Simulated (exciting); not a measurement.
The Ag L₃ edge of atom 1 in AgClO3, space group R3m, with 3 O at 2.59 Å and 6 O at 2.95 Å (9-fold, site symmetry 3m), was computed at 2 levels: exchange and screened direct term (singlet BSE) and independent particles. Common settings: exciting, all-electron LAPW+lo, LDA, 3×3×3 shifted k points, 28 conduction bands, |G+q| up to 3 bohr⁻¹ (2 in the exchange term), full RPA screening with nempty = 54, Lorentzian half width 1.2 eV.

Energy from the Kohn–Sham onset, core level to the lowest empty state found on the meshes used; all runs on one relative scale:

| E (eV) | run 1 | run 2 |
| --- | --- | --- |
| -6.5 | 0.07 | 0.04 |
| -6.0 | 0.07 | 0.04 |
| -5.5 | 0.08 | 0.04 |
| -5.0 | 0.09 | 0.05 |
| -4.5 | 0.11 | 0.05 |
| -4.0 | 0.14 | 0.06 |
| -3.5 | 0.17 | 0.06 |
| -3.0 | 0.23 | 0.07 |
| -2.5 | 0.31 | 0.08 |
| -2.0 | 0.38 | 0.09 |
| -1.5 | 0.39 | 0.10 |
| -1.0 | 0.35 | 0.12 |
| -0.5 | 0.32 | 0.15 |
| 0.0 | 0.33 | 0.20 |
| 0.5 | 0.36 | 0.26 |
| 1.0 | 0.41 | 0.33 |
| 1.5 | 0.47 | 0.39 |
| 2.0 | 0.54 | 0.42 |
| 2.5 | 0.61 | 0.42 |
| 3.0 | 0.70 | 0.42 |
| 3.5 | 0.76 | 0.43 |
| 4.0 | 0.77 | 0.43 |
| 4.5 | 0.77 | 0.45 |
| 5.0 | 0.79 | 0.49 |
| 5.5 | 0.84 | 0.54 |
| 6.0 | 0.92 | 0.57 |
| 6.5 | 1.02 | 0.59 |
| 7.0 | 1.17 | 0.61 |
| 7.5 | 1.43 | 0.62 |
| 8.0 | 1.82 | 0.65 |
| 8.5 | 2.20 | 0.71 |
| 9.0 | 2.41 | 0.84 |
| 9.5 | 2.38 | 1.06 |
| 10.0 | 2.20 | 1.31 |
| 10.5 | 2.01 | 1.54 |
| 11.0 | 1.90 | 1.67 |
| 11.5 | 1.88 | 1.67 |
| 12.0 | 1.92 | 1.63 |
| 12.5 | 1.99 | 1.60 |
| 13.0 | 2.08 | 1.61 |
| 13.5 | 2.17 | 1.66 |
| 14.0 | 2.23 | 1.76 |
| 14.5 | 2.27 | 1.88 |
| 15.0 | 2.30 | 1.99 |
| 15.5 | 2.27 | 2.06 |
| 16.0 | 2.18 | 2.14 |
| 16.5 | 2.02 | 2.24 |
| 17.0 | 1.83 | 2.36 |
| 17.5 | 1.66 | 2.45 |
| 18.0 | 1.54 | 2.50 |
| 18.5 | 1.46 | 2.45 |
| 19.0 | 1.40 | 2.35 |
| 19.5 | 1.34 | 2.25 |
| 20.0 | 1.27 | 2.17 |
| 20.5 | 1.20 | 2.09 |

Question: Which run is which, and why?

Run 1: exchange and screened direct term (singlet BSE); highest local maximum in the window at 9.1 eV. Run 2: independent particles; highest local maximum in the window at 18.1 eV. The attractive direct term pulls weight down: the curves pass 0.36 at -2.1 and 1.3 eV in the order of the runs. Fine structure above the first lines is partly noise of the 27-point mesh.

Measured cost of this study's runs, whether or not they are used above (exciting, LDA, LAPW, AgClO3, 5 atoms), on shared hosts:

| run | k-mesh | empty bands | hardware | runs | wall time |
| --- | --- | --- | --- | --- | --- |
| SCF | 4×4×4 | – | 4 MPI ranks of Intel Xeon at 2.70GHz | 2 | 3.4 to 3.5 min each |
| core-level BSE | 3×3×3 | 28 | 4 MPI ranks of Intel Xeon at 2.70GHz | 2 | 13 to 23 min each |
| independent-particle core spectrum, from stored matrix elements | 3×3×3 | 28 | 4 threads of Intel Xeon at 2.70GHz | 1 | 3 s |
| core-level BSE without the direct term, from stored matrix elements | 3×3×3 | 28 | 4 threads of Intel Xeon at 2.70GHz | 1 | 33 s |
| SCF (altered settings) | 4×4×4 | – | 4 MPI ranks of Intel Xeon at 2.70GHz | 1 | 3.5 min |
| core-level BSE (altered settings) | 2×2×2 | 28 | 4 MPI ranks of Intel Xeon at 2.70GHz | 1 | 2.6 min |

Each time is that of one step. Some steps read the files of earlier runs, which need not all be listed here.

[Hosts, paths, dates, database ids (printed as entryN), source tags and the programs' standing remarks are cut or masked in the printed files.]
